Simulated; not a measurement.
## Al (Fm-3m, 1 atom in the cell): heat capacity C_V against temperature, fitted and tested on a withheld row

System: Al (Fm-3m, 1 atom in the cell), 1 Al in the cell. Cell as run: a = 2.813, b = 2.813, c = 2.813 Å, angles 60.0, 60.0, 60.0°, 1 atoms. From the study “Al (Fm-3m, 1 atom in the cell): from the cell to its phonons”.

Method: DFT LDA, scalar-relativistic, plane waves, norm-conserving pseudopotentials. Settings shared by all rows: cutoff 598.65 eV, 16×16×16 k-mesh, 4×4×4 q-mesh, Methfessel-Paxton occupations, smearing width 0.15 eV. The program's warnings: eigensolver not converged. A phonon run warned that its eigensolver left some bands unconverged in a pass. These are harmonic frequencies at zero temperature: anharmonic shifts, linewidths and thermal expansion are left out.

Harmonic thermodynamic functions per atom, from the density of states. Interpolated from a 4×4×4 q mesh.

Computed values, one withheld:

| temperature (K) | heat capacity C_V (J/mol-atom/K) |
| --- | --- |
| 0 | 0.00 |
| 50 | 3.31 |
| 100 | 12.19 |
| 200 | 20.30 |
| 300 | 22.69 |
| 400 | 23.64 |
| 500 | ? |
| 600 | 24.35 |
| 700 | 24.50 |
| 800 | 24.60 |
| 900 | 24.68 |
| 1000 | 24.73 |

Q: What heat capacity C_V should the row at temperature = 500 K hold? Fit a suitable law to the other rows.

**Law.** At high temperature the harmonic heat capacity approaches 3R as C_V = 3R (1 − Θ²/20T² + b/T⁴), a parabola in 1/T², with Θ the second-moment Debye temperature. Only rows above 0.85 × 3R are used. In symbols, C_V = c0 + c1 w + c2 w², w = 10⁴/T², with heat capacity C_V in J/mol-atom/K.

**Fit.** Least squares on 7 rows gives c0 = 24.9408, c1 = -21.6214 and c2 = 12.3281.

| temperature (K) | w | computed | fit | computed − fit |
| --- | --- | --- | --- | --- |
| 300 | 0.11111 | 22.69 | 22.691 | -0.001 |
| 400 | 0.0625 | 23.64 | 23.638 | 0.002 |
| 600 | 0.027778 | 24.35 | 24.350 | 0.000 |
| 700 | 0.020408 | 24.50 | 24.505 | -0.005 |
| 800 | 0.015625 | 24.60 | 24.606 | -0.006 |
| 900 | 0.012346 | 24.68 | 24.676 | 0.004 |
| 1000 | 0.01 | 24.73 | 24.726 | 0.004 |

The intercept, 24.94, stands against 3R = 24.94 J/(mol K). From the linear term, Θ = √(−20 × 10⁴ c1 / c0) = 416 K.

**Prediction.** At temperature = 500 K, w = 0.04, so the law predicts 24.096 J/mol-atom/K. The computed value is 24.09 J/mol-atom/K, within one unit of its last digit of the prediction. The row lies between fitted rows, so this is an interpolation. The miss is of the size of the rounding of the printed values.

Measured cost: 66 s on 4 threads of Arm Neoverse N1, shared host (DFPT phonons, LDA, Al, 1 atom, k-mesh 16×16×16, cutoff 598.7 eV, q-mesh 4×4×4).

[Hosts, paths, dates, database ids (printed as entryN), source tags and the programs' standing remarks are cut or masked in the printed files.]
